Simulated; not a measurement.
# A low-energy model for CuI (Marshite): bands, U and J

Aim: U, U′ and J for the Cu d shell of CuI (Marshite).

Main program and level: unnamed code; non-magnetic LDA, then constrained RPA, plane waves, PAW.

The database entry behind the starting cell differs from later determinations by our own check (about 0.15 % long (mineral sample)), so it need not match the best structure at ambient conditions.

**1. Starting point**

Symmetry: F-43m, No. 216, cubic system. Conventional cell: a = 6.063 Å, b = 6.063 Å, c = 6.063 Å, α = 90.00°, β = 90.00°, γ = 90.00°. Nearest to Cu lie 4 I at 2.63 Å. Nearest to I lie 4 Cu at 2.63 Å. Farther neighbours and most contacts between anions are not listed.

Coordinates:

```cif
data_structure
_symmetry_space_group_name_H-M 'F-43m'
_symmetry_Int_Tables_number 216
_cell_length_a 6.0630
_cell_length_b 6.0630
_cell_length_c 6.0630
_cell_angle_alpha 90.000
_cell_angle_beta 90.000
_cell_angle_gamma 90.000
_cell_volume 222.88
loop_
_atom_site_label
_atom_site_type_symbol
_atom_site_symmetry_multiplicity
_atom_site_Wyckoff_symbol
_atom_site_fract_x
_atom_site_fract_y
_atom_site_fract_z
_atom_site_occupancy
Cu1 Cu 4 d 0.25000 0.25000 0.75000 1
I1 I 4 a 0.00000 0.00000 0.00000 1
```

The cell and positions come from the Crystallography Open Database and are kept as given unless a step says otherwise. Spin-orbit coupling is left out unless a step names it. The default PAW set here is soft_2. Its files were made with PBE.

**2. LDA bands and orbital weights**

This step: DFT, LDA, plane waves, PAW.

input.yaml

```yaml
crystal:
  lattice:
    - [-3.0315, -3.0315, 0.0]
    - [-3.0315, 0.0, -3.0315]
    - [0.0, -3.0315, -3.0315]
  atoms:
    - { symbol: Cu, position: [0.25, 0.25, 0.25] }
    - { symbol: I, position: [0.0, 0.0, 0.0] }
kpoints:
  mp_grid: { grid: [6, 6, 6] }
  band_path:
    path:
      - [[0.0, 0.0, 0.0], [-0.5, -0.5, 0.0], [-0.375, -0.375, 0.25]]
      - [[-0.375, 0.0, 0.375], [0.0, 0.0, 0.0], [0.0, 0.0, 0.5], [-0.5, -0.25, 0.25], [-0.5, -0.5, 0.0]]
    npoints: 10
hamiltonian:
  xc: lda
scf:
  occupations: { method: gaussian, width: 0.08 }
  n_extra_bands: 19
  max_iter: 150
output:
  eigenvalues: true
  forces: true
  stress: true
  fatbands: true
  write_density: true
  write_potential: true
  elf: true
  volumetric_format: npy
```

Command:

```sh
$ dft run input.yaml --threads 4 --pin off --max-ram 9216MiB --backend cpu --events-out ev --progress --plain --runs-dir out
```

Numbers of over 12 decimals in the logs are rounded to 6 here.

Log:

```text
scf.n_extra_bands = 19 over 18 filled bands (N_el = 36.0): the run solves 37 bands
Engine: dft, aarch64-unknown-linux-gnu
Pseudopotentials: kind: paw
Pseudopotential: Cu, paw, valence charge 19, recommended cutoff 420 eV (normal), Cu.paw
Pseudopotential: I, paw, valence charge 17, recommended cutoff 420 eV (normal), I.paw
Functional definition: SPW92
  exchange = slater_x
  correlation = pw_c
Crystal: 2 atoms, lattice volume = 55.719 Å³
Basis set: ecut = 420 eV, 1067 PW (Γ)
Bands: 37, of which v1, the nominal top of the filled ones, is band 18 counted from 1 (17 counted from 0)
Symmetry: 24 space group operations
Space group: F-43m (ITA 216), of the structure as read, at distance tolerance 3.8e-5 Å
k-points: 16 of 216 (time reversal used)
Non-local potential: Cu, projectors of the file, l = 0: 3, l = 1: 2, l = 2: 3, l = 3: 1
Non-local potential: I, projectors of the file, l = 0: 2, l = 1: 2, l = 2: 2, l = 3: 2
PAW form: soft (Blöchl's): semilocal exchange-correlation on the pseudo side does not see the compensation charge
PAW frozen core: Cu, regenerated for the run's functional, and the local potential with it (the file was generated under x = pbe(κ = 0.804, μ = 0.219515), c = pbe(β = 0.066725))
PAW frozen core: I, regenerated for the run's functional, and the local potential with it (the file was generated under x = pbe(κ = 0.804, μ = 0.219515), c = pbe(β = 0.066725))
PAW one-centre angular grid: Cu, 590 points (default); XC on 64 Gauss nodes
PAW one-centre angular grid: I, 590 points (default); XC on 64 Gauss nodes
Initial density: superposition of atomic densities (neutral atoms: chi_scale 0, normalization atom), corrected by the library's trained network
Initial wavefunctions: pseudopotential atomic-orbital guess
Functional: x = slater, c = lda
SCF iter   1: F=—  HF=-13911.721889 eV  |F-HF|=—  |Δ(HF+E_count)|=         —  Δρ=1.03e-2  dr2=2.61e-2  ethr=1.77e-3  ⟨swp⟩=5.6  Hψ=2813  notcnv=0  defer=107
preconditioner: auto → none  [insulator: Δε(μ)=0.850 eV  Ē_g=17.694 eV  σ=0.080 eV  W_gap=1.00  n_scr=14 (ndim 8)  ℏωp=21.1 eV  f_vac=0.179  D(μ)=0.00/eV (n_scr^D=0)  ε∞_Penn≈2.4]
SCF iter   2: F=—  HF=-13911.726077 eV  |F-HF|=—  |Δ(HF+E_count)|=   4.19e-3  Δρ=1.08e-2  dr2=4.48e-2  ethr=7.25e-5  ⟨swp⟩=2.0  Hψ=1095  notcnv=0  defer=215
SCF iter   3: F=—  HF=-13911.714813 eV  |F-HF|=—  |Δ(HF+E_count)|=   1.13e-2  Δρ=3.07e-3  dr2=2.34e-3  ethr=7.25e-5  ⟨swp⟩=2.0  Hψ=704  notcnv=0  defer=215
SCF iter   4: F=—  HF=-13911.714490 eV  |F-HF|=—  |Δ(HF+E_count)|=   3.23e-4  Δρ=6.64e-4  dr2=9.89e-5  ethr=6.51e-6  ⟨swp⟩=1.9  Hψ=698  notcnv=0  defer=190
SCF iter   5: F=—  HF=-13911.714483 eV  |F-HF|=—  |Δ(HF+E_count)|=   7.02e-6  Δρ=7.22e-5  dr2=2.09e-6  ethr=2.75e-7  ⟨swp⟩=2.2  Hψ=534  notcnv=0  defer=190
SCF iter   6: F=-13911.714482 eV  HF=-13911.714482 eV  |F-HF|=4.95e-10  |Δ(HF+E_count)|=   3.31e-7  Δρ=4.38e-6  dr2=6.27e-9  ethr=2.78e-10  ⟨swp⟩=13.8  Hψ=4808  notcnv=0
SCF 1 converged in 6 iterations: F = -13911.714482 eV  dr2 = 6.27e-9
  greatest PAW one-centre occupation: 1.000 electrons in one spin orbital (limit 2), on the Cu atom at site 0 (counted from 0), in its partial waves of l = 0
NSCF: frozen V_eff on 62 k-points
SCF converged after 6 iterations
Free energy (F): -13911.714482 eV
Harris-Foulkes:  -13911.714482 eV  (|F-HF|=4.95e-10)
Internal energy: -13911.714482 eV  (E = F + TS)
E sigma→0 (E₀):  -13911.714482 eV
Fermi energy:    8.246608 eV
--- Per-component energies (eV) ---
  E_band       = -876.484263
  E_kinetic    = 490.771002
  E_local      = -7630.646966  (includes V_loc(G=0)·N_el)
  E_nonlocal   = 322.333602
  E_hartree    = 3538.477593
  E_xc         = -214.016346
  E_vxc        = -241.151084  (∫ρ·V_xc dr)
  E_paw        = -6265.733088  (= ΣΔE_a)
  E_vpaw       = -894.751964  (= ΣTr[D̂ρ^β])
  E_aug_tail   = 0.000299  (compensation charges beyond the density's cutoff)
  E_ewald      = -4154.131452
  E_core_change = 1.230875  (= ΣΔE_core)
  E_smearing   = -0.000000  (= −TS)
  E_closure    = 0.000000  (closes the sum)
  Σ components = -13911.714482   (vs F -13911.714482, Δ=0.00e0)
--- Forces (eV/Å), atoms counted from 1 ---
  atom   1  Cu     0.00000000    -0.00000000     0.00000000
  atom   2  I      0.00000000     0.00000000     0.00000000
  max |Σ_I F_I| component: 3.56e-17 eV/Å
--- Stress (GPa, compression-positive) ---
       -4.404356      -0.000000      -0.000000
       -0.000000      -4.404356      -0.000000
       -0.000000      -0.000000      -4.404356
  P = ⅓ Tr σ = -4.4044 GPa (-44.044 kbar)
--- Band table (eV; the first three rows and the last of 16) ---
  k-point 0: bands = [... 14 lower, 5.8665, 7.7746, 7.7746, 7.7746, 8.7112, 12.6462, 12.6462, 12.6462, ... 15 higher]
  k-point 1: bands = [... 14 lower, 5.8575, 6.8607, 7.5773, 7.5773, 9.6914, 12.5857, 12.9940, 12.9940, ... 15 higher]
  k-point 2: bands = [... 14 lower, 5.8680, 6.1643, 7.2242, 7.2242, 9.8925, 13.2522, 13.2522, 14.0637, ... 15 higher]
  k-point 15: bands = [... 14 lower, 5.8246, 5.9476, 6.1422, 6.4328, 11.5520, 11.6335, 14.8040, 14.8570, ... 15 higher]
```

Wall time 3.5 s (4 threads of Arm Neoverse V1, shared host); peak memory 0.38 GiB.

Numbers from this step:

| Item | Value |
| --- | --- |
| pressure | -4.404 GPa |
| filled bands | 18 |
| gap | 0.9366 eV |
| valence top at | Γ |
| conduction bottom at | Γ |
| least direct gap | 0.9366 eV |

The gap is direct, at Γ. The pressure of -4 GPa says that this functional would shrink the cell; it is kept.

Electronic bands along the path, in eV, zero at the Fermi level:

```
    point  band 15  band 16  band 17  band 18  band 19  band 20  band 21  band 22
        Γ    -2.38    -0.47    -0.47    -0.47     0.46     4.40     4.40     4.40
  halfway    -2.34    -1.62    -1.37    -1.37     2.67     2.81     6.30     6.30
        X    -2.33    -2.29    -2.01    -2.01     2.14     2.36     8.53     9.21
  halfway    -2.33    -2.32    -2.01    -1.94     2.31     2.85     7.83     8.49
        U    -2.35    -2.24    -2.03    -1.75     2.54     4.09     6.97     7.38
jump to K    -2.35    -2.24    -2.03    -1.75     2.54     4.09     6.97     7.38
  halfway    -2.36    -1.86    -1.58    -0.87     2.53     4.43     5.03     5.17
        Γ    -2.38    -0.47    -0.47    -0.47     0.46     4.40     4.40     4.40
  halfway    -2.39    -1.80    -0.85    -0.85     1.66     4.90     4.95     4.95
        L    -2.35    -2.31    -1.19    -1.19     1.56     4.94     4.94     6.75
  halfway    -2.37    -2.25    -1.82    -1.50     2.94     4.14     5.71     6.87
        W    -2.43    -2.30    -2.13    -1.77     3.98     4.11     5.46     5.84
  halfway    -2.40    -2.30    -2.08    -1.86     2.83     2.98     7.23     7.38
        X    -2.33    -2.29    -2.01    -2.01     2.14     2.36     8.53     9.21
```

Of the projections kept (Cu 3d, I 5p), the largest for each band there; the rest of the weight can lie on other orbitals:

```
point     band 15     band 16     band 17     band 18     band 19     band 20     band 21    band 22
    Γ  Cu 3d 1.00  Cu 3d 0.51  Cu 3d 0.51  Cu 3d 0.51           -   I 5p 0.01   I 5p 0.01  I 5p 0.01
    X  Cu 3d 0.91  Cu 3d 1.00  Cu 3d 0.84  Cu 3d 0.84  Cu 3d 0.03   I 5p 0.23   I 5p 0.07  I 5p 0.02
    U  Cu 3d 1.00  Cu 3d 0.93  Cu 3d 0.90  Cu 3d 0.76   I 5p 0.12   I 5p 0.15   I 5p 0.04  I 5p 0.02
    K  Cu 3d 1.00  Cu 3d 0.93  Cu 3d 0.90  Cu 3d 0.76   I 5p 0.12   I 5p 0.15   I 5p 0.04  I 5p 0.02
    Γ  Cu 3d 1.00  Cu 3d 0.51  Cu 3d 0.51  Cu 3d 0.51           -   I 5p 0.01   I 5p 0.01  I 5p 0.01
    L  Cu 3d 1.00  Cu 3d 0.96  Cu 3d 0.59  Cu 3d 0.59   I 5p 0.16  Cu 3d 0.01  Cu 3d 0.01  I 5p 0.01
```

ELF in the ac plane of a cell with a along [110], b along [-110] and c along [001] of the cube at fractional y = 0.000, with atoms of Cu and I within 0.2 Å of it. It is the smooth field of the valence electrons, not physical close to the nuclei.

Ten even steps from '_' (0.01) to '@' (0.78), each cell a mean:
```
--++##%%==::..--**%%**----++##%%==::..--**%%**--
**##%%**::::::::==##%%****##%%**::::::::==##%%**
%%%%**--::--==--::++%%%%%%%%**--::--==--::++%%%%
##**--::--%%@@++::::++####**--::--%%@@++::::++##
--::::::--**%%==::::::----::::::--**%%==::::::--
____..::::::--::::....______..::::::--::::....__
____................________................____
________..........______________..........______
________________________________________________
________________________________________________
....__________________......__________________..
++==::..__________..--==++==::..__________..--==
%%%%**==..______::++##%%%%%%**==..______::++##%%
##%%%%##--____..++%%%%####%%%%##--____..++%%%%##
==**##%%++..__--##%%##++==**##%%++..__--##%%##++
++==##%%++::..--##%%**--++==##%%++::..--##%%**--
```
Columns run along a (8.6 Å), rows up along c (6.1 Å), edges of the conventional cell, whose origin can differ from the input's. Atoms in or near the plane, at fractional coordinates: Cu at (0.75, 0.75), Cu at (0.25, 0.75), I at (0.50, 0.00), I at (0.00, 0.00).

Electrostatic potential energy in the ac plane of a cell with a along [110], b along [-110] and c along [001] of the cube at fractional y = 0.000, with atoms of Cu and I within 0.2 Å of it. With pseudopotentials it is smooth inside the atoms' cores, unlike the true potential.

Ten even steps from '_' (-40 eV) to '@' (13 eV), each cell a mean:
```
@@##++##@@@@@@@@%%**++@@@@##++##@@@@@@@@%%**++@@
**++**%%%%****##%%##++++**++**%%%%****##%%##++++
**##%%%%++..__--##%%##****##%%%%++..__--##%%##**
@@@@@@##::______++%%@@@@@@@@@@##::______++%%@@@@
@@@@@@%%--____..**@@@@@@@@@@@@%%--____..**@@@@@@
@@@@@@@@**--::++%%@@@@@@@@@@@@@@**--::++%%@@@@@@
@@@@@@@@@@%%%%%%@@@@@@@@@@@@@@@@@@%%%%%%@@@@@@@@
@@@@@@@@@@@@@@@@@@@@@@@@@@@@@@@@@@@@@@@@@@@@@@@@
@@@@@@@@@@@@@@@@@@@@@@@@@@@@@@@@@@@@@@@@@@@@@@@@
@@@@@@@@@@@@@@@@@@@@@@@@@@@@@@@@@@@@@@@@@@@@@@@@
@@@@@@@@@@@@@@@@@@@@@@@@@@@@@@@@@@@@@@@@@@@@@@@@
@@@@@@@@@@@@@@@@@@@@@@@@@@@@@@@@@@@@@@@@@@@@@@@@
%%%%@@@@@@@@@@@@@@@@@@%%%%%%@@@@@@@@@@@@@@@@@@%%
++**##@@@@@@@@@@@@%%**++++**##@@@@@@@@@@@@%%**++
##++++%%@@@@@@@@@@##++####++++%%@@@@@@@@@@##++##
@@%%++##@@@@@@@@%%****@@@@%%++##@@@@@@@@%%****@@
```
Columns run along a (8.6 Å; values clipped at the 3rd and 97th percentile), rows up along c (6.1 Å), edges of the conventional cell, whose origin can differ from the input's. Atoms in or near the plane, at fractional coordinates: Cu at (0.75, 0.75), Cu at (0.25, 0.75), I at (0.50, 0.00), I at (0.00, 0.00).

**3. Constrained RPA: Cu d, bands v5 to v1, 6×6×6 mesh, medium accuracy**

Constrained RPA screens the interaction with every transition except those inside the target bands, which a later many-body model would treat itself.

This step: constrained RPA on LDA, plane waves, PAW.

input.yaml, the sections that differ from step 2:

```yaml
kpoints:
  mp_grid: { grid: [6, 6, 6] }
output:
  crpa:
    kmesh: [6, 6, 6]
    target_bands: [v5, v1]
    projections: [{ species: Cu, l: d, shell: 3 }]
  local_orbitals:
    kmesh: [6, 6, 6]
    orbitals: [{ species: Cu, l: d, shell: 3 }]
    window: { bands: [v5, v1] }
    seedname: lo
# crystal, hamiltonian, scf: as in step 2
```

Log:

```text
[...]
Crystal: 2 atoms, lattice volume = 55.719 Å³
Basis set: ecut = 420 eV, 1067 PW (Γ)
Bands: 37, of which v1, the nominal top of the filled ones, is band 18 counted from 1 (17 counted from 0)
Symmetry: 24 space group operations
[...]
k-points: 16 of 216 (time reversal used)
[...]
SCF iter   1: F=—  HF=-13911.721884 eV  |F-HF|=—  |Δ(HF+E_count)|=         —  Δρ=1.03e-2  dr2=2.61e-2  ethr=1.77e-3  ⟨swp⟩=5.6  Hψ=2813  notcnv=0  defer=107
[...]
SCF iter   6: F=-13911.714482 eV  HF=-13911.714482 eV  |F-HF|=2.87e-10  |Δ(HF+E_count)|=   3.31e-7  Δρ=4.30e-6  dr2=6.09e-9  ethr=2.78e-10  ⟨swp⟩=8.6  Hψ=3460  notcnv=0
SCF 1 converged in 6 iterations: F = -13911.714482 eV  dr2 = 6.09e-9
[...]
NSCF: frozen V_eff on 19 k-points
[...]
cRPA screening: q 1/216
cRPA screening: q 2/216
cRPA screening: q 10/216 (q-point 3)
cRPA screening: q 18/216 (q-point 4)
cRPA screening: q 22/216 (q-point 8)
cRPA screening: q 28/216 (q-point 9)
cRPA screening: q 52/216 (q-point 10)
cRPA screening: q 76/216 (q-point 11)
cRPA screening: q 100/216 (q-point 12)
cRPA screening: q 112/216 (q-point 15)
cRPA screening: q 118/216 (q-point 16)
cRPA screening: q 142/216 (q-point 17)
cRPA screening: q 154/216 (q-point 22)
cRPA screening: q 157/216 (q-point 52)
cRPA screening: q 181/216 (q-point 53)
cRPA screening: q 205/216 (q-point 59)
SCF converged after 6 iterations
Free energy (F): -13911.714482 eV
[...]
Internal energy: -13911.714482 eV  (E = F + TS)
E sigma→0 (E₀):  -13911.714482 eV
Fermi energy:    8.246608 eV
[...]
--- Band table (eV; the first three rows and the last of 16) ---
  k-point 0: bands = [... 14 lower, 5.8665, 7.7746, 7.7746, 7.7746, 8.7112, 12.6462, 12.6462, 12.6462, ... 15 higher]
  k-point 1: bands = [... 14 lower, 5.8575, 6.8607, 7.5773, 7.5773, 9.6914, 12.5857, 12.9940, 12.9940, ... 15 higher]
  k-point 2: bands = [... 14 lower, 5.8680, 6.1643, 7.2242, 7.2242, 9.8925, 13.2522, 13.2522, 14.0637, ... 15 higher]
  k-point 15: bands = [... 14 lower, 5.8246, 5.9476, 6.1422, 6.4328, 11.5520, 11.6335, 14.8040, 14.8570, ... 15 higher]
--- cRPA (band scheme, projected local orbitals): target bands 14..18 (1-based), 5 Wannier function(s), 6×6×6 mesh, 36 bands' worth read of 41 solved, ecut_chi 136.0 eV, v(q+G=0) probe_charge, pair densities all_electron ---
  bands read: the sum over 36 bands ends inside a degenerate multiplet in 15 slots, whose members it reads at an even weight; the widest, k=0: bands 36 to 38 (counted from 1) at 1/3 each
  χ-basis size per q: N_G = 181..212
  window electrons = 10.0000, filled by tetrahedron_uncorrected; constrained ε̄⁻¹(q = 0, 0) head = 0.128468; min gauge Gram eig = 0.5058
  Kanamori averages over each shell's own Wannier functions (sites counted from 0, functions from 1):
    Site 0, 3D, 5 of 5 d orbitals (Wannier functions 1, 2, 3, 4, 5; wannier90's mr 1, 2, 3, 4, 5):
      screened: U = 4.8502 eV, U' = 3.7089 eV, J = 0.5777 eV
      screened d-shell averages: U_bar = F0 = 3.9372 eV, J_bar = 0.8059 eV
      screened, to within: U = 4.7e-3 eV, U' = 4.7e-3 eV, J = 9.1e-4 eV
      screened d-shell averages, to within: U_bar = 3.3e-3 eV, J_bar = 1.3e-3 eV
      bare: V = 21.6770 eV, V' = 20.2051 eV, J = 0.7224 eV
      bare d-shell averages: V_bar = F0 = 20.4995 eV, J_bar = 1.0167 eV
  Hermiticity witness max|P − P†| over intra, direct and exchange elements: 2.13e-14 eV (screened), 1.07e-14 eV (bare)
  Reality witness max|Im| over intra, direct and exchange elements: 1.19e-12 eV (screened), 3.37e-13 eV (bare)
```

Run time: 8.4 min. Hardware: 4 threads; peak memory 0.69 GiB; 33 min of CPU time.

Numbers from this step:

- U: 4.850 eV
- U prime (inter-orbital): 3.709 eV
- J: 0.5777 eV
- bare V: 21.68 eV
- bare J: 0.7224 eV
- stated bound on U: 0.004676 eV
- U over bare V: 0.2237
- electrons in the window: 10
- head of the constrained inverse dielectric matrix: 0.1285
- least eigenvalue of the projection's overlap: 0.5058
- target functions: 5
- bands in the sums: 36
- r.m.s. miss of the model bands: 0.01306 eV
- width of the target bands: 2.036 eV
- weight of the projected orbitals in the window: 0.8525

On the Cu d shell, screening brings the on-site interaction from 21.7 eV down to U = 4.85 eV.

Kanamori averages over each shell's functions. Crpa shells, by row:

| site | element | shell | orbitals | U (eV) | U' (eV) | J (eV) | bare V (eV) | bare V' (eV) | bare J (eV) | bound on U (eV) |
| --- | --- | --- | --- | --- | --- | --- | --- | --- | --- | --- |
| 1 | Cu | 3D | 5 | 4.85 | 3.709 | 0.5777 | 21.68 | 20.21 | 0.7224 | 0.004677 |

Density-density elements U_iijj, eV. U matrix, by row:

```
   orbital  Cu1 dz2  Cu1 dxz  Cu1 dyz  Cu1 dx2-y2  Cu1 dxy
   Cu1 dz2     5.44    3.995    3.995       3.867    3.541
   Cu1 dxz    3.995    4.457    3.387       3.692    3.387
   Cu1 dyz    3.995    3.387    4.457       3.692    3.387
Cu1 dx2-y2    3.867    3.692    3.692        5.44    4.147
   Cu1 dxy    3.541    3.387    3.387       4.147    4.457
```

Exchange elements U_ijji, eV. J matrix, by row:

```
   orbital  Cu1 dz2  Cu1 dxz  Cu1 dyz  Cu1 dx2-y2  Cu1 dxy
   Cu1 dz2        -    0.465    0.465       0.786    0.706
   Cu1 dxz    0.465        -    0.572       0.626    0.572
   Cu1 dyz    0.465    0.572        -       0.626    0.572
Cu1 dx2-y2    0.786    0.626    0.626           -    0.385
   Cu1 dxy    0.706    0.572    0.572       0.385        -
```

Projected local orbitals of the target window. The electronic bands at the labelled points (eV, zero at the Fermi level; # counts the bands kept):

| point | #2 | #3 | #4 | #5 |
| --- | --- | --- | --- | --- |
| Γ | -2.38 | -0.47 | -0.47 | -0.47 |
| halfway | -2.34 | -1.67 | -1.38 | -1.38 |
| X | -2.33 | -2.29 | -2.01 | -2.01 |
| halfway | -2.32 | -2.31 | -2.01 | -1.95 |
| U | -2.35 | -2.24 | -2.02 | -1.76 |
| jump to K | -2.35 | -2.24 | -2.02 | -1.76 |
| halfway | -2.36 | -1.85 | -1.59 | -0.86 |
| Γ | -2.38 | -0.47 | -0.47 | -0.47 |
| halfway | -2.39 | -1.84 | -0.84 | -0.84 |
| L | -2.35 | -2.31 | -1.19 | -1.19 |
| halfway | -2.37 | -2.26 | -1.81 | -1.51 |
| W | -2.42 | -2.30 | -2.13 | -1.76 |
| halfway | -2.40 | -2.30 | -2.08 | -1.87 |
| X | -2.33 | -2.29 | -2.01 | -2.01 |

The same for Kohn-Sham, solved directly:

| point | #2 | #3 | #4 | #5 |
| --- | --- | --- | --- | --- |
| Γ | -2.38 | -0.47 | -0.47 | -0.47 |
| X | -2.33 | -2.29 | -2.01 | -2.01 |
| U | -2.35 | -2.24 | -2.03 | -1.75 |
| K | -2.35 | -2.24 | -2.03 | -1.75 |
| Γ | -2.38 | -0.47 | -0.47 | -0.47 |
| L | -2.35 | -2.31 | -1.19 | -1.19 |
| W | -2.43 | -2.30 | -2.13 | -1.77 |
| X | -2.33 | -2.29 | -2.01 | -2.01 |

The first set of electronic bands as a text plot (rows in eV):

```
   -0.5 |**                         ******
   -0.6 | *                       ** *  * *
   -0.7 |  *                        *
   -0.8 |                        *         *
   -0.9 |  **                   *        *  *
   -0.9 |                         **         *
   -1.0 |                      *    *         *
   -1.1 |    **                                *
   -1.2 |   *                **                 ***
   -1.3 |                        *        *       **
   -1.4 |      *                  **               **
   -1.5 |    **             *                        *
   -1.5 |                                           * *
   -1.6 |       *          *    **         *           *
   -1.7 |      *                                     *  *
   -1.8 |       **       **    *                      *  ****
   -1.9 |         **    *       *           *                **
   -2.0 |        *  * **     **              *         *       **
   -2.0 |            ********  *                        *     ***
   -2.1 |         **       ****               *          *****
   -2.2 |           *     *                    *      ***
   -2.3 |      ***********                      ******   ********
   -2.4 |******      **   ***************************************
   -2.5 |    ********  ******  **                     *******
         Γ           X  U|K            Γ         L        W     X
```

Onsite levels, by row:

```csv
orbital,level less Fermi level (eV)
Cu1 dz2,-2.217
Cu1 dxz,-1.838
Cu1 dyz,-1.838
Cu1 dx2-y2,-2.217
Cu1 dxy,-1.838
```

Largest distinct elements between sites. Hoppings, by row:

```
      from          to    cell  distance (Å)   t (eV)
   Cu1 dxy     Cu1 dxy  1 0 -1         4.287   0.1117
   Cu1 dxy     Cu1 dxz  1 -1 0         4.287  -0.0756
Cu1 dx2-y2     Cu1 dxz  1 -1 0         4.287   -0.075
   Cu1 dyz     Cu1 dz2  -1 0 0         4.287  -0.0715
   Cu1 dxy     Cu1 dz2  -1 0 0         4.287  -0.0689
   Cu1 dyz     Cu1 dyz  0 0 -1         4.287   0.0608
   Cu1 dyz  Cu1 dx2-y2  -1 1 0         4.287   0.0596
   Cu1 dz2     Cu1 dxy  -1 0 1         4.287   0.0584
   Cu1 dxy  Cu1 dx2-y2  -1 0 1         4.287  -0.0489
   Cu1 dz2     Cu1 dxz  0 -1 0         4.287   0.0344
   Cu1 dxz  Cu1 dx2-y2  0 1 -1         4.287  -0.0262
   Cu1 dxz     Cu1 dyz   2 0 0         8.574    0.023
```

[end of part 1 of 2]

[Paths, hosts, dates, memory and timing lines, banners, echoed tables and standing remarks are left out of the program output.]

[Logs are printed without paths, hosts, clocks, repeated set-up lines and the standing remarks that a program may print on its own settings, such as how far it seeks lower states.]

[Runs of the session that timed out or met a known fault of the program may be left out.]

[Hosts, paths, dates, database ids (printed as entryN), source tags and the programs' standing remarks are cut or masked in the printed files.]
